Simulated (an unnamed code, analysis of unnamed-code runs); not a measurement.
# Charge state 0 of SiV (split vacancy) in C (Fd-3m)

One charge state (0) of a complex in C (Fd-3m), run in a cell of 128 host atoms with 2 C taken out and 1 Si put in.

Calculated with the unnamed code; plane-wave PAW DFT, PBE; relaxation and single points of a defect supercell.

### 1. The structure

The cell holds 127 atoms: 126 C and 1 Si. Its edges and angles: a = 10.102 Å, b = 10.102 Å, c = 10.102 Å, α = 60.0°, β = 60.0°, γ = 60.0°. It derives from C (space group Fd-3m). Nearest the centre at fractional (0.406, 0.531, 0.531): Si127 at 0.00 Å, C84 at 1.95 Å, C54 at 1.95 Å, C60 at 1.95 Å, C77 at 1.95 Å, C83 at 1.95 Å, C53 at 1.95 Å, C91 at 2.64 Å.

The host's dielectric constants go in as inputs: 5.85 for the electrons alone, 5.85 with the ions, from a response run on this crystal (DFPT, PBE) at that run's own cell.

The cell's shortest repeat is 10.1 Å.

Spin is on, and the cell's moment is fixed at 2 μB.

### 2. Relaxation, PBE

Each atom starts 0.05 Å or so off its site in a random direction: a symmetric start keeps its symmetry, and would miss off-centre moves and Jahn–Teller distortions. Forces are taken at the zone centre alone. The moment is locked at 2 μB to get this spin state; other moments, where tried, are runs of their own.

Input file q0_M2.relax_smeared/input.yaml:

```yaml
crystal:
  lattice:
    - [0.0, 1.78578118, 1.78578118]
    - [1.78578118, 0.0, 1.78578118]
    - [1.78578118, 1.78578118, 0.0]
  atoms:
    - { symbol: C, position: [0.0, 0.0, 0.0] }
    - { symbol: C, position: [0.25, 0.25, 0.25] }
  supercell: [4, 4, 4]
  defects:
    - { vacancy: 84 }
    - { vacancy: 53 }
    - { interstitial: { symbol: Si, position: [0.40625, 0.53125, 0.53125] } }
basis:
  ecutwfc: 420
  xc_grid: 2
hamiltonian:
  xc: pbe
kpoints:
  mp_grid: { grid: [1, 1, 1] }
magnetization:
  spin_polarized: true
  initial_magnetization: 2
  spin_locking: { lock_magnetization: hard }
scf:
  occupations: { method: fermi_dirac, width: 0.01 }
  max_iter: 80
output:
  forces: true
  charged_corrections:
    epsilon: 5.85
    static_epsilon: 5.85
    defect_position: [0.40625, 0.53125, 0.53125]
relax:
  f_tol: 0.01
  max_steps: 80
  random_displacement: { amplitude: 0.05, seed: 7 }
checkpoint:
  write: "../q0_M2.relax_smeared.run"
  compress: false
  write_wavefunctions: true
  write_every: 100000
```

Launch:

```
dft run input.yaml --threads 4 --pin off --max-ram 14131MiB --backend cpu --events-out ev --progress --plain --runs-dir out
```

Numbers of over 12 decimals in the logs are rounded to 6 here.

Log:

```text
[... repeated set-up lines and file paths are left out, and long positions are rounded to six places ...]
Engine: dft, aarch64-unknown-linux-gnu
Pseudopotentials: kind: paw
Pseudopotential: C, paw, valence charge 4, recommended cutoff 420 eV (normal), C.paw
Pseudopotential: Si, paw, valence charge 4, recommended cutoff 420 eV (normal), Si.paw
Functional definition: PBE
  parameter kappa = 0.804
  parameter beta = 0.066725
  exchange = pbe_x(kappa = kappa, mu = beta*pi^2/3)
  correlation = pbe_c(beta = beta)
Crystal: 127 atoms, lattice volume = 728.945 Å³
Basis set: ecut = 420 eV, 14211 PW (Γ), exchange–correlation on 144×144×144 points (8 copies of the dense FFT grid, shifted against one another)
Bands: 382, of which v1, the nominal top of the filled ones, is band 254 counted from 1 (253 counted from 0)
Symmetry: 1 space group operations
k-points: 1
Non-local potential: C, projectors of the file, l = 0: 2, l = 1: 2, l = 2: 1
Non-local potential: Si, projectors of the file, l = 0: 2, l = 1: 2, l = 2: 2
PAW form: soft (Blöchl's): semilocal exchange-correlation on the pseudo side does not see the compensation charge
PAW one-centre angular grid: C, 110 points (default); XC on 64 Gauss nodes
PAW one-centre angular grid: Si, 110 points (default); XC on 64 Gauss nodes
Initial density: superposition of atomic densities (chi_scale 0.1, normalization cell, long waves kept (reshape's long-wave potential 0.16 eV rms))
Starting moments: Σ|m| = 2 μB on 127 of 127 sites
Initial wavefunctions: pseudopotential atomic-orbital guess
Functional: x = pbe(κ = 0.804, μ = 0.219515), c = pbe(β = 0.066725)
SCF iter   1: F=—  HF=-32250.095178 eV  |F-HF|=—  |Δ(HF+E_count)|=         —  Δρ=7.17e-2 (↑7.17e-2 ↓6.99e-2)  dr2=1.10e2  dr2_m=4.27e-2  M=2.000 μB ∫|m|=2.001 μB  β_m=0.30  ethr=3.10e-3  ⟨swp⟩=6.0  Hψ=3039  notcnv=0  defer=114
preconditioner: auto → Resta (q_TF=auto, 2.569 Å⁻¹)  ε∞=4.3  [insulator: Δε(μ)=0.303 eV  Ē_g=16.950 eV  σ=0.010 eV  W_gap=1.00  n_scr=180 (ndim 8)  ℏωp=31.0 eV  f_vac=0.000  D(μ)=0.00/eV (n_scr^D=0)  ε∞_Penn≈4.3]
spin=Collinear: Resta preconditioning applied to the charge; magnetization (m = ρ↑ − ρ↓) channel mixes plain (no charge-response kernel on spin).
SCF iter   2: F=—  HF=-32233.608638 eV  |F-HF|=—  |Δ(HF+E_count)|=    1.65e1  Δρ=5.21e-2 (↑5.21e-2 ↓5.09e-2)  dr2=5.70e1  dr2_m=7.80e-2  M=2.000 μB ∫|m|=2.010 μB  β_m=0.65  ethr=3.10e-3  ⟨swp⟩=3.0  Hψ=1402  notcnv=0  defer=242
SCF iter   3: F=—  HF=-32215.731504 eV  |F-HF|=—  |Δ(HF+E_count)|=    1.79e1  Δρ=6.61e-3 (↑5.72e-3 ↓6.61e-3)  dr2=1.40e0  dr2_m=1.13e-2  M=2.000 μB ∫|m|=2.090 μB  β_m=0.62  ethr=3.10e-3  ⟨swp⟩=3.5  Hψ=1047  notcnv=0  defer=242
SCF iter   4: F=—  HF=-32215.723002 eV  |F-HF|=—  |Δ(HF+E_count)|=   8.50e-3  Δρ=2.59e-3 (↑2.52e-3 ↓2.59e-3)  dr2=7.85e-2  dr2_m=5.01e-4  M=2.000 μB ∫|m|=2.115 μB  β_m=0.81  ethr=2.75e-4  ⟨swp⟩=2.5  Hψ=1140  notcnv=0  defer=242
SCF iter   5: F=—  HF=-32215.856311 eV  |F-HF|=—  |Δ(HF+E_count)|=   1.33e-1  Δρ=6.75e-4 (↑5.38e-4 ↓6.75e-4)  dr2=1.21e-2  dr2_m=2.54e-4  M=2.000 μB ∫|m|=2.123 μB  β_m=0.75  ethr=1.55e-5  ⟨swp⟩=3.0  Hψ=1056  notcnv=0  defer=242
SCF iter   6: F=—  HF=-32215.858185 eV  |F-HF|=—  |Δ(HF+E_count)|=   1.87e-3  Δρ=1.86e-4 (↑1.35e-4 ↓1.86e-4)  dr2=6.81e-4  dr2_m=3.86e-5  M=2.000 μB ∫|m|=2.124 μB  β_m=0.77  ethr=2.37e-6  ⟨swp⟩=2.0  Hψ=979  notcnv=0  defer=242
SCF iter   7: F=—  HF=-32215.858526 eV  |F-HF|=—  |Δ(HF+E_count)|=   3.41e-4  Δρ=5.32e-5 (↑4.42e-5 ↓5.32e-5)  dr2=3.15e-5  dr2_m=3.44e-6  M=2.000 μB ∫|m|=2.125 μB  β_m=0.83  ethr=1.34e-7  ⟨swp⟩=2.0  Hψ=1264  notcnv=0  defer=242
SCF iter   8: F=—  HF=-32215.858577 eV  |F-HF|=—  |Δ(HF+E_count)|=   5.14e-5  Δρ=1.26e-5 (↑1.26e-5 ↓1.24e-5)  dr2=2.23e-6  dr2_m=2.85e-7  M=2.000 μB ∫|m|=2.125 μB  β_m=0.85  ethr=4.92e-10  ⟨swp⟩=2.0  Hψ=2109  notcnv=0
SCF iter   9: F=—  HF=-32215.858580 eV  |F-HF|=—  |Δ(HF+E_count)|=   2.50e-6  Δρ=2.69e-6 (↑2.65e-6 ↓2.69e-6)  dr2=1.18e-7  dr2_m=1.81e-8  M=2.000 μB ∫|m|=2.125 μB  β_m=0.82  ethr=4.38e-10  ⟨swp⟩=3.0  Hψ=1775  notcnv=0
SCF iter  10: F=-32215.858580 eV  HF=-32215.858580 eV  |F-HF|=5.18e-9  |Δ(HF+E_count)|=   3.92e-8  Δρ=8.99e-7 (↑8.63e-7 ↓8.99e-7)  dr2=6.15e-9  dr2_m=3.28e-9  M=2.000 μB ∫|m|=2.125 μB  ethr=2.33e-11  ⟨swp⟩=2.0  Hψ=1280  notcnv=0
SCF 1 converged in 10 iterations: F = -32215.858580 eV  dr2 = 6.15e-9
  greatest PAW one-centre occupation: 0.659 electrons in one spin orbital (limit 2), on the C atom at site 59 (counted from 0), in its partial waves of l = 0
relax step   1: F+E_penalty+E_count = -32215.85857979 eV  Δ(F+E_penalty+E_count) = +0.000e0 eV  max|allowed force component| = 3.699e0 eV/Å  Δτ_max = 0.0000 Å  (10 SCF iters, dr2 threshold 2.50e-6 eV, accepted)
[... the SCF cycles and remarks between the steps are left out from here to the last step ...]
relax step   2: F+E_penalty+E_count = -32222.82351317 eV  Δ(F+E_penalty+E_count) = -6.965e0 eV  max|allowed force component| = 1.639e0 eV/Å  Δτ_max = 0.1235 Å  (6 SCF iters, dr2 threshold 1.00e-4 eV, accepted)
relax step   3: F+E_penalty+E_count = -32224.26959215 eV  Δ(F+E_penalty+E_count) = -1.446e0 eV  max|allowed force component| = 1.232e-1 eV/Å  Δτ_max = 0.0504 Å  (6 SCF iters, dr2 threshold 1.00e-4 eV, accepted)
relax step   4: F+E_penalty+E_count = -32224.27369267 eV  Δ(F+E_penalty+E_count) = -4.101e-3 eV  max|allowed force component| = 2.452e-2 eV/Å  Δτ_max = 0.0071 Å  (5 SCF iters, dr2 threshold 9.48e-7 eV, accepted)
SCF iter   1: F=—  HF=-32224.273838 eV  |F-HF|=—  |Δ(HF+E_count)|=         —  Δρ=6.16e-5 (↑5.64e-5 ↓6.16e-5)  dr2=6.35e-5  dr2_m=1.75e-6  M=2.000 μB ∫|m|=2.138 μB  β_m=0.30  ethr=1.41e-7  ⟨swp⟩=4.0  Hψ=1750  notcnv=0  defer=236
SCF iter   2: F=—  HF=-32224.273828 eV  |F-HF|=—  |Δ(HF+E_count)|=   9.99e-6  Δρ=4.15e-5 (↑3.97e-5 ↓4.15e-5)  dr2=2.66e-5  dr2_m=7.91e-7  M=2.000 μB ∫|m|=2.138 μB  β_m=0.59  ethr=1.25e-8  ⟨swp⟩=1.5  Hψ=882  notcnv=0  defer=236
SCF iter   3: F=—  HF=-32224.273821 eV  |F-HF|=—  |Δ(HF+E_count)|=   6.72e-6  Δρ=6.59e-6 (↑5.79e-6 ↓6.59e-6)  dr2=5.91e-7  dr2_m=3.50e-8  M=2.000 μB ∫|m|=2.138 μB  β_m=0.62  ethr=5.23e-9  ⟨swp⟩=2.0  Hψ=892  notcnv=0  defer=236
iter 4 did not close the SCF: its close was put off for a magnetic moment that had not settled (scf_convergence_deferred on its scf_iter line)
SCF iter   4: F=-32224.273821 eV  HF=-32224.273821 eV  |F-HF|=6.88e-10  |Δ(HF+E_count)|=   6.16e-8  Δρ=1.41e-6 (↑1.41e-6 ↓1.40e-6)  dr2=2.79e-8  dr2_m=2.37e-9  M=2.000 μB ∫|m|=2.138 μB  β_m=0.74  ethr=1.97e-11  ⟨swp⟩=4.0  Hψ=1865  notcnv=0
SCF iter   5: F=-32224.273821 eV  HF=-32224.273821 eV  |F-HF|=4.33e-10  |Δ(HF+E_count)|=   7.37e-9  Δρ=4.10e-7 (↑3.87e-7 ↓4.10e-7)  dr2=2.82e-9  dr2_m=2.78e-10  M=2.000 μB ∫|m|=2.138 μB  ethr=5.49e-12  ⟨swp⟩=1.0  Hψ=1743  notcnv=0
SCF 5 converged in 5 iterations: F = -32224.273821 eV  dr2 = 2.82e-9
relax step   5: F+E_penalty+E_count = -32224.27382121 eV  Δ(F+E_penalty+E_count) = -1.285e-4 eV  max|allowed force component| = 1.648e-3 eV/Å  Δτ_max = 0.0012 Å  (5 SCF iters, accepted)
NSCF: frozen V_eff on 1 k-points
the band table was solved once a step of the walk had ended and its energy, with any forces and stress, was formed, with the checks that follow a solve (3678 applications of the Hamiltonian). They found nothing against the state; [...]
SCF converged after 5 iterations
Magnetization: 2.0000 μB (255.0000 up, 253.0000 down)
Absolute magnetization: 2.1422 μB (∫|ρ↑−ρ↓|, with the PAW one-centre terms)
Spin contamination: 0.0031 ħ² per cell (⟨S²⟩ above its minimum at these occupations)
Per-site moments (μB) at R_I (Å): [(0.00140285, 0.637554), (0.00102865, 0.637788), (0.00186315, 0.637086), [... 124 left out ...]
Free energy (F): -32224.273821 eV
Harris-Foulkes:  -32224.273821 eV  (|F-HF|=4.33e-10)
Internal energy: -32224.273821 eV  (E = F + TS)
E sigma→0 (E₀):  -32224.273821 eV
Fermi energy:    14.128487 (↑ 15.815108, ↓ 13.688860) eV
--- Per-component energies (eV) ---
  E_band       = 2207.636516
  E_kinetic    = 11697.003668
  E_local      = -7964.966100  (includes V_loc(G=0)·N_el)
  E_nonlocal   = 3378.389376
  E_hartree    = 1804.057824
  E_xc         = -6190.745940
  E_vxc        = -7663.694952  (∫ρ·V_xc dr)
  E_paw        = -13018.893425  (= ΣΔE_a)
  E_vpaw       = -847.212320  (= ΣTr[D̂ρ^β])
  E_aug_tail   = 0.001146  (compensation charges beyond the density's cutoff)
  E_ewald      = -21929.120370
  E_smearing   = -0.000000  (= −TS)
  E_closure    = 0.000000  (closes the sum)
  Σ components = -32224.273821   (vs F -32224.273821, Δ=0.00e0)
--- Forces (eV/Å), atoms counted from 1 ---
  atom   1  C     -0.00009690     0.00008730     0.00012595
  atom   2  C     -0.00006872    -0.00001151    -0.00002498
  [... 50 atoms left out ...]
  atom  53  C      0.00020299    -0.00057227    -0.00053404
  atom  54  C     -0.00008294     0.00032722     0.00033381
  atom  55  C      0.00082344     0.00005729    -0.00001501
  [... 4 atoms left out ...]
  atom  60  C      0.00020795    -0.00032179    -0.00008795
  [... 15 atoms left out ...]
  atom  76  C     -0.00037867    -0.00007734    -0.00051336
  atom  77  C     -0.00099809     0.00111094    -0.00037830
  atom  78  C      0.00076411     0.00036511     0.00032615
  [... 4 atoms left out ...]
  atom  83  C     -0.00071510    -0.00031167     0.00089598
  atom  84  C      0.00057070     0.00052732     0.00040135
  [... 42 atoms left out ...]
  atom 127  Si     0.00082554    -0.00054385    -0.00164788
  max |Σ_I F_I| component: 1.57e-5 eV/Å
--- Band table (eV) ---
  k-point 0 ↑: bands = ["-8.1848", "-6.5584", "-6.5553", "-6.5553", [... 374 left out ...] "24.5573", "24.5721", "24.5721", "24.5826"]
  k-point 0 ↓: bands = ["-8.1688", "-6.5462", "-6.5359", "-6.5359", [... 374 left out ...] "24.5742", "24.5875", "24.5875", "24.6082"]
--- Relaxed structure (5 steps of the walk, 5 accepted, 0 SCFs on fresh bases) ---
  F+E_penalty+E_count = -32224.27382121 eV   max|allowed force component| = 1.648e-3 eV/Å
  atoms:
    - { symbol: C, position: [-0.000130, 0.000163, 4.0509951875285246e-5] }
    - { symbol: C, position: [0.062490, 0.062597, 0.062474] }
    [... 50 atoms left out ...]
    - { symbol: C, position: [0.255408, 0.492646, 0.492522] }
    - { symbol: C, position: [0.255406, 0.492646, 0.759538] }
    - { symbol: C, position: [0.312966, 0.561565, 0.817001] }
    [... 4 atoms left out ...]
    - { symbol: C, position: [0.255409, 0.759659, 0.492523] }
    [... 15 atoms left out ...]
    - { symbol: C, position: [0.499393, 0.245661, 0.501097] }
    - { symbol: C, position: [0.556948, 0.303131, 0.570017] }
    - { symbol: C, position: [0.499393, 0.245659, 0.753961] }
    [... 4 atoms left out ...]
    - { symbol: C, position: [0.556948, 0.570140, 0.303006] }
    - { symbol: C, position: [0.556950, 0.570141, 0.570017] }
    [... 42 atoms left out ...]
    - { symbol: Si, position: [0.406203, 0.531390, 0.531258] }
```

Wall time 77 s (4 threads of Arm Neoverse V1, shared host); peak memory 2 GiB; 4.9 min of CPU time.

The steps of the relaxation:

| step | energy less that of the first step (eV) | largest force component (eV/Å) |
| --- | --- | --- |
| 1 | 0.0000 | 3.6986 |
| 2 | -6.9649 | 1.6395 |
| 3 | -8.4110 | 0.1232 |
| 4 | -8.4151 | 0.0245 |
| 5 | -8.4152 | 0.0016 |

The atoms that moved most (Å, from the sites as typed, ahead of the random displacement):

| atom | dx | dy | dz | length |
| --- | --- | --- | --- | --- |
| C53 | -0.107 | -0.014 | -0.014 | 0.109 |
| C60 | 0.014 | -0.014 | 0.107 | 0.109 |
| C83 | -0.014 | -0.107 | 0.014 | 0.109 |
| C54 | 0.014 | 0.107 | -0.014 | 0.109 |
| C84 | 0.107 | 0.014 | 0.014 | 0.109 |
| C77 | -0.014 | 0.014 | -0.107 | 0.109 |
| C115 | 0.025 | -0.032 | -0.032 | 0.051 |
| C30 | -0.032 | 0.032 | 0.025 | 0.051 |

The largest force component ends at 0.0016 eV/Å, within the tolerance of 0.01 eV/Å. The energy fell by 8.42 eV, counted from the randomly displaced start.

The atoms nearest to the centre after the run:

| atom | distance (Å) |
| --- | --- |
| Si127 | 0.001 |
| C77 | 1.992 |
| C53 | 1.992 |
| C83 | 1.993 |
| C54 | 1.993 |
| C84 | 1.993 |
| C60 | 1.994 |
| C76 | 2.679 |
| C46 | 2.680 |
| C78 | 2.680 |
| C82 | 2.680 |
| C48 | 2.680 |
| C52 | 2.680 |
| C85 | 2.681 |
| C89 | 2.681 |
| C55 | 2.681 |

Neighbours of the added atoms: Si127: C83 1.99, C84 1.99, C77 1.99 Å.

(Continued in part 2 of 2.)

[Logs are printed without paths, hosts, clocks, repeated set-up lines and the standing remarks that a program may print on its own settings, such as how far it seeks lower states.]

[Hosts, paths, dates, database ids (printed as entryN), source tags and the programs' standing remarks are cut or masked in the printed files.]

[A defect's name tells the site on which it was built; relaxed atoms can leave that site.]

[For some hosts the program warned that the k-mesh of the response run may be too coarse for force constants and the static dielectric constant; such warnings are not shown here.]
